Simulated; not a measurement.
# Pb_Si (+1) in a 72-atom cell of SiO2 (P3_121)

How does the lattice of SiO2 (P3_121) respond to Pb_Si at charge +1, and which states lie at the filling edge? The model is a cell of 72 host atoms with 1 Si taken out and 1 Pb put in.

Method: plane-wave PAW DFT, r2SCAN; relaxation and single points of a defect supercell at fixed charge in a uniform background.

### Step 1. The starting structure

The cell holds 72 atoms: 23 Si, 48 O and 1 Pb. Its edges and angles: a = 9.842 Å, b = 9.842 Å, c = 10.833 Å, α = 90.0°, β = 90.0°, γ = 120.0°. It derives from SiO2 (space group P3_121). Nearest the centre at fractional (0.266, 0.266, 0.500): Pb10 at 0.00 Å, O9 at 1.61 Å, O14 at 1.61 Å, O16 at 1.62 Å, O4 at 1.62 Å, Si30 at 3.06 Å, Si38 at 3.06 Å, Si12 at 3.06 Å. The cell carries charge +1.

The host's dielectric constants go in as inputs: (2.49, 2.49, 2.52) for the electrons alone, (4.64, 4.64, 4.86) with the ions, computed on the host (DFPT, PBEsol, on the r2SCAN cell), and a cell off the functional's own equilibrium shifts the ionic part.

The cell's shortest repeat is 9.8 Å.

The total moment is held at 3 μB.

### Step 2. Geometry, r2SCAN

Random displacements of about 0.05 Å break the site symmetry at the start, so that the relaxation can reach a distorted minimum if there is one. Forces are taken at one point at (¼, ¼, ¼). The cell holds 1 electron fewer than the neutral one, with a uniform background that keeps it neutral on the whole. The moment is locked at 3 μB to get this spin state; other moments, where tried, are runs of their own.

Input file qp1_M3.relax/input.yaml:

```yaml
crystal:
  lattice:
    - [9.84220413, 0.0, 0.0]
    - [-4.92110207, 8.52359881, 0.0]
    - [0.0, 0.0, 10.83306953]
  atoms:
    - { symbol: Si, position: [0.26551436, 0.26551436, 0.0] }
    - { symbol: Si, position: [0.0, 0.23448564, 0.33333333] }
    - { symbol: Si, position: [0.23448564, 0.0, 0.16666667] }
    - { symbol: O, position: [0.13451903, 0.2066065, 0.39229212] }
    - { symbol: O, position: [0.2933935, 0.42791253, 0.05895878] }
    - { symbol: O, position: [0.07208747, 0.36548097, 0.22562545] }
    - { symbol: O, position: [0.2066065, 0.13451903, 0.10770788] }
    - { symbol: O, position: [0.36548097, 0.07208747, 0.27437455] }
    - { symbol: O, position: [0.42791253, 0.2933935, 0.44104122] }
    - { symbol: Pb, position: [0.26551436, 0.26551436, 0.5] }
    - { symbol: Si, position: [0.0, 0.23448564, 0.83333333] }
    - { symbol: Si, position: [0.23448564, 0.0, 0.66666667] }
    - { symbol: O, position: [0.13451903, 0.2066065, 0.89229212] }
    - { symbol: O, position: [0.2933935, 0.42791253, 0.55895878] }
    - { symbol: O, position: [0.07208747, 0.36548097, 0.72562545] }
    - { symbol: O, position: [0.2066065, 0.13451903, 0.60770788] }
    - { symbol: O, position: [0.36548097, 0.07208747, 0.77437455] }
    - { symbol: O, position: [0.42791253, 0.2933935, 0.94104122] }
    - { symbol: Si, position: [0.26551436, 0.76551436, 0.0] }
    - { symbol: Si, position: [0.0, 0.73448564, 0.33333333] }
    - { symbol: Si, position: [0.23448564, 0.5, 0.16666667] }
    - { symbol: O, position: [0.13451903, 0.7066065, 0.39229212] }
    - { symbol: O, position: [0.2933935, 0.92791253, 0.05895878] }
    - { symbol: O, position: [0.07208747, 0.86548097, 0.22562545] }
    - { symbol: O, position: [0.2066065, 0.63451903, 0.10770788] }
    - { symbol: O, position: [0.36548097, 0.57208747, 0.27437455] }
    - { symbol: O, position: [0.42791253, 0.7933935, 0.44104122] }
    - { symbol: Si, position: [0.26551436, 0.76551436, 0.5] }
    - { symbol: Si, position: [0.0, 0.73448564, 0.83333333] }
    - { symbol: Si, position: [0.23448564, 0.5, 0.66666667] }
    - { symbol: O, position: [0.13451903, 0.7066065, 0.89229212] }
    - { symbol: O, position: [0.2933935, 0.92791253, 0.55895878] }
    - { symbol: O, position: [0.07208747, 0.86548097, 0.72562545] }
    - { symbol: O, position: [0.2066065, 0.63451903, 0.60770788] }
    - { symbol: O, position: [0.36548097, 0.57208747, 0.77437455] }
    - { symbol: O, position: [0.42791253, 0.7933935, 0.94104122] }
    - { symbol: Si, position: [0.76551436, 0.26551436, 0.0] }
    - { symbol: Si, position: [0.5, 0.23448564, 0.33333333] }
    - { symbol: Si, position: [0.73448564, 0.0, 0.16666667] }
    - { symbol: O, position: [0.63451903, 0.2066065, 0.39229212] }
    - { symbol: O, position: [0.7933935, 0.42791253, 0.05895878] }
    - { symbol: O, position: [0.57208747, 0.36548097, 0.22562545] }
    - { symbol: O, position: [0.7066065, 0.13451903, 0.10770788] }
    - { symbol: O, position: [0.86548097, 0.07208747, 0.27437455] }
    - { symbol: O, position: [0.92791253, 0.2933935, 0.44104122] }
    - { symbol: Si, position: [0.76551436, 0.26551436, 0.5] }
    - { symbol: Si, position: [0.5, 0.23448564, 0.83333333] }
    - { symbol: Si, position: [0.73448564, 0.0, 0.66666667] }
    - { symbol: O, position: [0.63451903, 0.2066065, 0.89229212] }
    - { symbol: O, position: [0.7933935, 0.42791253, 0.55895878] }
    - { symbol: O, position: [0.57208747, 0.36548097, 0.72562545] }
    - { symbol: O, position: [0.7066065, 0.13451903, 0.60770788] }
    - { symbol: O, position: [0.86548097, 0.07208747, 0.77437455] }
    - { symbol: O, position: [0.92791253, 0.2933935, 0.94104122] }
    - { symbol: Si, position: [0.76551436, 0.76551436, 0.0] }
    - { symbol: Si, position: [0.5, 0.73448564, 0.33333333] }
    - { symbol: Si, position: [0.73448564, 0.5, 0.16666667] }
    - { symbol: O, position: [0.63451903, 0.7066065, 0.39229212] }
    - { symbol: O, position: [0.7933935, 0.92791253, 0.05895878] }
    - { symbol: O, position: [0.57208747, 0.86548097, 0.22562545] }
    - { symbol: O, position: [0.7066065, 0.63451903, 0.10770788] }
    - { symbol: O, position: [0.86548097, 0.57208747, 0.27437455] }
    - { symbol: O, position: [0.92791253, 0.7933935, 0.44104122] }
    - { symbol: Si, position: [0.76551436, 0.76551436, 0.5] }
    - { symbol: Si, position: [0.5, 0.73448564, 0.83333333] }
    - { symbol: Si, position: [0.73448564, 0.5, 0.66666667] }
    - { symbol: O, position: [0.63451903, 0.7066065, 0.89229212] }
    - { symbol: O, position: [0.7933935, 0.92791253, 0.55895878] }
    - { symbol: O, position: [0.57208747, 0.86548097, 0.72562545] }
    - { symbol: O, position: [0.7066065, 0.63451903, 0.60770788] }
    - { symbol: O, position: [0.86548097, 0.57208747, 0.77437455] }
    - { symbol: O, position: [0.92791253, 0.7933935, 0.94104122] }
  host:
    repeats: [2, 2, 2]
    atoms:
      - { symbol: Si, position: [0.53102872, 0.53102872, 0.0] }
      - { symbol: Si, position: [0.0, 0.46897128, 0.66666667] }
      # ... 7 more atoms of the perfect host
total_charge: 1
basis:
  ecutwfc: 500
  xc_grid: 2
hamiltonian:
  xc: r2scan
  pseudopotentials: { kind: paw, paw: { folder: soft_1 } }
kpoints:
  mp_grid: { grid: [1, 1, 1], shift: [0.25, 0.25, 0.25] }
magnetization:
  spin_polarized: true
  initial_magnetization: 3
  spin_locking: { lock_magnetization: hard }
scf:
  occupations: { method: fixed }
  max_iter: 60
output:
  forces: true
  charged_corrections:
    epsilon: [2.49, 2.49, 2.52]
    static_epsilon: [4.64, 4.64, 4.86]
    defect_position: [0.265514, 0.265514, 0.5]
relax:
  f_tol: 0.02
  max_steps: 80
  random_displacement: { amplitude: 0.05, seed: 9826 }
checkpoint:
  write: "../qp1_M3.relax.run"
  compress: false
  write_wavefunctions: true
  write_every: 100000
```

The run is started by

```console
$ dft run input.yaml --threads 4 --pin off --max-ram 15073MiB --backend cpu --events-out ev --progress --plain --runs-dir out
```

Numbers of over 12 decimals in the logs are rounded to 6 here.

What it wrote:

```text
[... repeated set-up lines and file paths are left out, and long positions are rounded to six places ...]
Warning: This run holds its total moment fixed (magnetization.spin_locking.lock_magnetization: hard) and mixes its density by anderson or broyden (scf.mixing.algorithm, typed or taken by auto). [...]
Engine: dft, aarch64-unknown-linux-gnu
Pseudopotentials: kind: paw
Pseudopotential: Si, paw, valence charge 4, recommended cutoff 500 eV (meta_gga), soft_1/Si.paw
Pseudopotential: O, paw, valence charge 6, recommended cutoff 500 eV (meta_gga), soft_1/O.paw
Pseudopotential: Pb, paw, valence charge 14, recommended cutoff 500 eV (meta_gga), soft_1/Pb.paw
Functional definition: r2SCAN
  parameter k0 = 0.174
  parameter k1 = 0.065
  parameter a1 = 4.9479
  exchange = r2scan_x(k0 = k0, k1 = k1, a1 = a1)
  correlation = r2scan_c
Crystal: 72 atoms, lattice volume = 908.797 Å³
Basis set: ecut = 500 eV, 23025 PW (Γ), exchange–correlation on 144×144×160 points (8 copies of the dense FFT grid, shifted against one another)
Bands: 270, of which v1, the nominal top of the filled ones, is band 197 counted from 1 (196 counted from 0)
Symmetry: 1 space group operations
k-points: 1
Non-local potential: Si, projectors of the file, l = 0: 2, l = 1: 2, l = 2: 1
Non-local potential: O, projectors of the file, l = 0: 2, l = 1: 2, l = 2: 1
Non-local potential: Pb, projectors of the file, l = 0: 2, l = 1: 2, l = 2: 2, l = 3: 1
PAW form: soft (Blöchl's): semilocal exchange-correlation on the pseudo side does not see the compensation charge
PAW frozen core: Si, regenerated for the run's functional (the file was generated under x = pbe(κ = 0.804, μ = 0.219515), c = pbe(β = 0.066725))
PAW frozen core: O, regenerated for the run's functional (the file was generated under x = pbe(κ = 0.804, μ = 0.219515), c = pbe(β = 0.066725))
PAW frozen core: Pb, regenerated for the run's functional (the file was generated under x = pbe(κ = 0.804, μ = 0.219515), c = pbe(β = 0.066725))
PAW one-centre angular grid: Si, 302 points (default); XC on 160 Gauss nodes
PAW one-centre angular grid: O, 302 points (default); XC on 160 Gauss nodes
PAW one-centre angular grid: Pb, 590 points (default); XC on 160 Gauss nodes
Initial density: superposition of atomic densities (chi_scale 0.1, normalization cell, long waves kept (reshape's long-wave potential 0.14 eV rms))
Starting moments: Σ|m| = 3 μB on 72 of 72 sites
Initial wavefunctions: pseudopotential atomic-orbital guess
Functional: x = r2scan, c = r2scan; τ floored in thin density (d = 2e-4 eV/Å³)
SCF iter   1: F=—  HF=-54008.496346 eV  |F-HF|=—  |Δ(HF+E_count)|=         —  Δρ=6.89e-2 (↑6.89e-2 ↓6.85e-2)  dr2=1.57e2  dr2_τ=4.46e0  dr2_m=3.68e-1  M=3.000 μB ∫|m|=3.028 μB  β_m=1.20  ethr=3.10e-3  ⟨swp⟩=5.0  Hψ=2046  notcnv=0  defer=136
preconditioner: auto → Resta (q_TF=auto, 2.373 Å⁻¹)  ε∞=2.9  [insulator: Δε(μ)=0.040 eV  Ē_g=15.087 eV  n_scr=212 (ndim 8)  ℏωp=20.9 eV  f_vac=0.004  ε∞_Penn≈2.9]
spin=Collinear: Resta preconditioning applied to the charge; magnetization (m = ρ↑ − ρ↓) channel mixes plain (no charge-response kernel on spin).
SCF iter   2: F=—  HF=-53977.791694 eV  |F-HF|=—  |Δ(HF+E_count)|=    3.07e1  Δρ=3.64e-2 (↑3.40e-2 ↓3.64e-2)  dr2=4.01e1  dr2_τ=5.32e-1  dr2_m=7.25e-1  M=3.000 μB ∫|m|=3.252 μB  β_m=1.20  ethr=3.10e-3  ⟨swp⟩=3.5  Hψ=964  notcnv=0  defer=141  κ⁻¹=1.0e0(r=1)
SCF iter   3: F=—  HF=-53974.176950 eV  |F-HF|=—  |Δ(HF+E_count)|=    3.61e0  Δρ=2.02e-2 (↑1.84e-2 ↓2.02e-2)  dr2=7.67e0  dr2_τ=1.64e-1  dr2_m=4.41e-1  M=3.000 μB ∫|m|=3.117 μB  β_m=1.20  ethr=3.10e-3  ⟨swp⟩=3.0  Hψ=906  notcnv=0  defer=142  κ⁻¹=2.2e-1(r=2)
SCF iter   4: F=—  HF=-53974.947607 eV  |F-HF|=—  |Δ(HF+E_count)|=   7.71e-1  Δρ=1.70e-2 (↑1.23e-2 ↓1.70e-2)  dr2=4.49e0  dr2_τ=9.35e-2  dr2_m=3.27e-1  M=3.000 μB ∫|m|=3.086 μB  β_m=1.20  ethr=1.95e-3  ⟨swp⟩=2.5  Hψ=760  notcnv=0  defer=142  κ⁻¹=5.5e-2(r=3)
SCF iter   5: F=—  HF=-53975.093533 eV  |F-HF|=—  |Δ(HF+E_count)|=   1.46e-1  Δρ=1.17e-2 (↑1.01e-2 ↓1.17e-2)  dr2=1.83e0  dr2_τ=4.91e-2  dr2_m=1.06e-1  M=3.000 μB ∫|m|=3.097 μB  β_m=1.20  ethr=1.14e-3  ⟨swp⟩=3.0  Hψ=731  notcnv=0  defer=142  κ⁻¹=1.7e-2(r=4)
SCF iter   6: F=—  HF=-53975.359975 eV  |F-HF|=—  |Δ(HF+E_count)|=   2.66e-1  Δρ=6.94e-3 (↑5.12e-3 ↓6.94e-3)  dr2=7.98e-1  dr2_τ=1.74e-2  dr2_m=5.06e-2  M=3.000 μB ∫|m|=3.109 μB  β_m=1.20  ethr=4.66e-4  ⟨swp⟩=3.0  Hψ=414  notcnv=0  defer=143  κ⁻¹=6.1e-3(r=5)
SCF iter   7: F=—  HF=-53975.402426 eV  |F-HF|=—  |Δ(HF+E_count)|=   4.25e-2  Δρ=3.44e-3 (↑1.92e-3 ↓3.44e-3)  dr2=1.52e-1  dr2_τ=4.53e-3  dr2_m=2.57e-2  M=3.000 μB ∫|m|=3.078 μB  β_m=1.20  ethr=2.03e-4  ⟨swp⟩=3.0  Hψ=720  notcnv=0  defer=143  κ⁻¹=4.7e-3(r=6)
SCF iter   8: F=—  HF=-53975.431055 eV  |F-HF|=—  |Δ(HF+E_count)|=   2.86e-2  Δρ=2.00e-3 (↑8.66e-4 ↓2.00e-3)  dr2=6.66e-2  dr2_τ=1.22e-3  dr2_m=6.87e-3  M=3.000 μB ∫|m|=3.076 μB  β_m=1.20  ethr=3.86e-5  ⟨swp⟩=3.0  Hψ=843  notcnv=0  defer=143  κ⁻¹=3.9e-4(r=7)
SCF iter   9: F=—  HF=-53975.434463 eV  |F-HF|=—  |Δ(HF+E_count)|=   3.41e-3  Δρ=1.23e-3 (↑7.15e-4 ↓1.23e-3)  dr2=2.58e-2  dr2_τ=5.54e-4  dr2_m=2.39e-3  M=3.000 μB ∫|m|=3.068 μB  β_m=1.20  ethr=1.70e-5  ⟨swp⟩=3.0  Hψ=574  notcnv=0  defer=143  κ⁻¹=2.2e-4(r=8)
[...]
relax step  21: F+E_penalty+E_count = -53998.10043319 eV  Δ(F+E_penalty+E_count) = +1.531e-3 eV  max|allowed force component| = 1.557e-1 eV/Å  Δτ_max = 0.0331 Å  (12 SCF iters, rejected (line search))
[...]
relax step  22: F+E_penalty+E_count = -53998.10236062 eV  Δ(F+E_penalty+E_count) = -3.968e-4 eV  max|allowed force component| = 8.288e-3 eV/Å  Δτ_max = 0.0159 Å  (11 SCF iters, accepted)
NSCF: frozen V_eff on 1 k-points
the band table was solved once a step of the walk had ended and its energy, with any forces and stress, was formed, with the checks that follow a solve (2925 applications of the Hamiltonian). They found nothing against the state; [...]
iter 1 solved again at ethr=1.90e-11 eV; its pass at ethr=3.10e-3 eV (dr2=7.46e-8 eV) is discarded
SCF iter   1: F=—  HF=-53998.102361 eV  |F-HF|=—  |Δ(HF+E_count)|=         —  Δρ=2.30e-6 (↑1.73e-6 ↓2.30e-6)  dr2=7.46e-8  dr2_τ=1.77e-9  dr2_m=5.26e-9  M=3.000 μB ∫|m|=3.386 μB  β_m=1.20  ethr=1.90e-11  ⟨swp⟩=1.0  Hψ=1502  notcnv=0
SCF iter   2: F=-53998.102361 eV  HF=-53998.102361 eV  |F-HF|=5.51e-9  |Δ(HF+E_count)|=   1.29e-8  Δρ=1.58e-6 (↑1.29e-6 ↓1.58e-6)  dr2=4.58e-8  dr2_τ=3.25e-10  dr2_m=4.31e-10  M=3.000 μB ∫|m|=3.386 μB  ethr=1.90e-11  ⟨swp⟩=3.0  Hψ=1264  notcnv=0
SCF 23 converged in 2 iterations: F = -53998.102361 eV  dr2 = 4.58e-8
NSCF: frozen V_eff on 1 k-points
the band table was solved once a step of the walk had ended and its energy, with any forces and stress, was formed, with the checks that follow a solve (1859 applications of the Hamiltonian). They found nothing against the state; [...]
SCF converged after 2 iterations
Stability not checked: this state was not tested for a lower state beside it, because the mixer in use, unlike msr1, does not test its closes by its own steps (another_mixer; see scf.mixing.algorithm and scf.lower_state_search)
Magnetization: 3.0000 μB (198.0000 up, 195.0000 down)
Absolute magnetization: 3.3179 μB (∫|ρ↑−ρ↓|, with the PAW one-centre terms)
Spin contamination: 0.0181 ħ² per cell (⟨S²⟩ above its minimum at these occupations)
Per-site moments (μB) at R_I (Å): [(-2.6462479676212757e-5, 0.665783), (-0.000121371, 0.660444), (-8.559022919869142e-5, 0.661054), [... 69 left out ...]
Free energy (F): -53998.102361 eV
Harris-Foulkes:  -53998.102361 eV  (|F-HF|=5.51e-9)
Internal energy: -53998.102361 eV  (E = F + TS)
E sigma→0 (E₀):  -53998.102361 eV
Fermi energy:    3.358553 (↑ 3.862093, ↓ 2.576203) eV
--- Per-component energies (eV) ---
  E_band       = -1936.591091
  E_kinetic    = 9621.081692
  E_local      = -24135.015797  (includes V_loc(G=0)·N_el)
  E_nonlocal   = 3278.327686
  E_hartree    = 8873.272877
  E_xc         = -4847.774620
  E_vxc        = -6301.587679  (∫ρ·V_xc dr)
  E_paw        = -30303.237394  (= ΣΔE_a)
  E_vpaw       = -2541.831902  (= ΣTr[D̂ρ^β])
  E_aug_tail   = 0.013481  (compensation charges beyond the density's cutoff)
  E_vtau       = 395.876043  (kinetic-family band-sum trace: ∫τ·v_τ [+ j·A + Jᵃ·Aᵃ] dr)
  E_ewald      = -16482.444452
  E_core_change = -2.325833  (= ΣΔE_core)
  E_smearing   = -0.000000  (= −TS)
  E_closure    = -0.000000  (closes the sum)
  E_deformation_potential = 12.116866  (in the stress; not in F)
  Σ components = -53998.102361   (vs F -53998.102361, Δ=0.00e0)
--- Forces (eV/Å), atoms counted from 1 ---
  atom   1  Si    -0.00196351    -0.00035332    -0.00297825
  atom   2  Si    -0.00702413    -0.00448721    -0.00742946
  [... 1 atom left out ...]
  atom   4  O     -0.00467980     0.00415473     0.00626392
  [... 4 atoms left out ...]
  atom   9  O      0.00414115    -0.00027315    -0.00369366
  atom  10  Pb    -0.00463056    -0.00190629     0.00191337
  [... 1 atom left out ...]
  atom  12  Si    -0.00087847     0.00609025     0.00054789
  [... 1 atom left out ...]
  atom  14  O     -0.00405079    -0.00097338     0.00097444
  [... 1 atom left out ...]
  atom  16  O      0.00222893    -0.00550930     0.00396213
  [... 13 atoms left out ...]
  atom  30  Si     0.00751140     0.00163286     0.00259053
  [... 1 atom left out ...]
  atom  32  O     -0.00446279    -0.00037572    -0.00028749
  [... 5 atoms left out ...]
  atom  38  Si     0.00671346     0.00313311     0.00744163
  [... 34 atoms left out ...]
  max |Σ_I F_I| component: 1.34e-3 eV/Å
--- Charged-cell corrections in eV (Makov–Payne, q = +1.000 e, ε = [4.640, 4.640, 4.860]) ---
  F (periodic)     = -53998.102361  (uncorrected; the corrections below are reported, never added to it)
  E_corr1          = +0.447975  (monopole, q²α_M/2ε̄L, of the cell on which ε is isotropic)
  F Makov-Payne    = -53997.654386  (F + E_corr1; no measured alignment; for a localised charge, not one spread in a band: unchecked)
  no potential alignment in this run, which stands beside a crystal: run the host's input off dft write-host-input, and read the two finished runs by dft place-levels (neither reads a slab, a wire or a sheet, whose cell leaves a vacuum)
--- Band table (eV) ---
  k-point 0 ↑: bands = ["-18.2777", "-18.1962", "-17.7851", "-17.6935", [... 262 left out ...] "15.1340", "15.1724", "15.2226", "15.2965"]
  k-point 0 ↓: bands = ["-17.9704", "-17.9075", "-17.7141", "-17.6594", [... 262 left out ...] "15.1696", "15.2066", "15.2381", "15.3151"]
--- Relaxed structure (22 steps of the walk, 18 accepted, 0 SCFs on fresh bases) ---
  F+E_penalty+E_count = -53998.10236062 eV   max|allowed force component| = 8.288e-3 eV/Å
  atoms:
    - { symbol: Si, position: [0.278751, 0.277621, 0.000145] }
    - { symbol: Si, position: [-0.008143, 0.218098, 0.317116] }
    [... 1 atom left out ...]
    - { symbol: O, position: [0.119744, 0.166495, 0.348640] }
    [... 4 atoms left out ...]
    - { symbol: O, position: [0.505859, 0.325234, 0.430762] }
    - { symbol: Pb, position: [0.270353, 0.284445, 0.497834] }
    [... 1 atom left out ...]
    - { symbol: Si, position: [0.224633, -0.001764, 0.679849] }
    [... 1 atom left out ...]
    - { symbol: O, position: [0.347872, 0.527985, 0.582488] }
    [... 1 atom left out ...]
    - { symbol: O, position: [0.181313, 0.131180, 0.647843] }
    [... 13 atoms left out ...]
    - { symbol: Si, position: [0.227382, 0.535590, 0.686928] }
    [... 1 atom left out ...]
    - { symbol: O, position: [0.288987, 0.949820, 0.557224] }
    [... 5 atoms left out ...]
    - { symbol: Si, position: [0.528022, 0.221877, 0.319645] }
    [... 34 atoms left out ...]
```

It took 21 min on 4 threads of Arm Neoverse V1, shared host; peak memory 3.7 GiB.

The steps of the relaxation:

```tsv
step	energy less that of the first step (eV)	largest force component (eV/Å)
1	0.0000	33.6330
2	-13.1779	11.6373
3	-19.5894	3.7502
4	-21.7967	0.8130
5	-22.3833	0.2520
6	-22.5504	0.3240
7	-22.6025	0.2819
8	-22.6238	0.2632
9	-22.6049	0.5314
10	-22.6417	0.1036
11	-22.6441	0.1098
12	-22.6441	0.2556
13	-22.6508	0.1006
14	-22.6470	0.1229
15	-22.6559	0.0404
16	-22.6484	0.1434
17	-22.6578	0.0484
18	-22.6584	0.0350
19	-22.6588	0.0214
20	-22.6591	0.0222
21	-22.6575	0.1557
22	-22.6595	0.0083
```

Relaxation steps 9, 14, 16, 21 were tried and not accepted.

The atoms that moved most (Å, from the sites as typed, ahead of the random displacement, the mean shift of all atoms taken out):

```tsv
atom	dx	dy	dz	length
O14	0.040	0.852	0.253	0.890
O9	0.607	0.271	-0.113	0.674
O4	0.048	-0.342	-0.475	0.587
O16	-0.236	-0.029	0.433	0.494
Si30	-0.249	0.303	0.218	0.448
O35	-0.248	0.133	0.273	0.392
Si38	0.334	-0.108	-0.150	0.382
O34	-0.258	0.214	0.114	0.354
```

The largest force component ends at 0.0083 eV/Å, within the tolerance of 0.02 eV/Å. The energy fell by 22.66 eV, counted from the randomly displaced start.

Neighbours of Pb10 at the end:

```tsv
atom	distance (Å)
O16	2.089
O4	2.106
O9	2.265
O14	2.311
Si2	3.159
O45	3.238
Si12	3.280
O26	3.350
Si30	3.396
```

[end of part 1 of 2]

[Logs are printed without paths, hosts, clocks, repeated set-up lines and the standing remarks that a program may print on its own settings, such as how far it seeks lower states.]

[Hosts, paths, dates, database ids (printed as entryN), source tags and the programs' standing remarks are cut or masked in the printed files.]

[A defect's name tells the site on which it was built; relaxed atoms can leave that site.]

[For some hosts the program warned that the k-mesh of the response run may be too coarse for force constants and the static dielectric constant; such warnings are not shown here.]
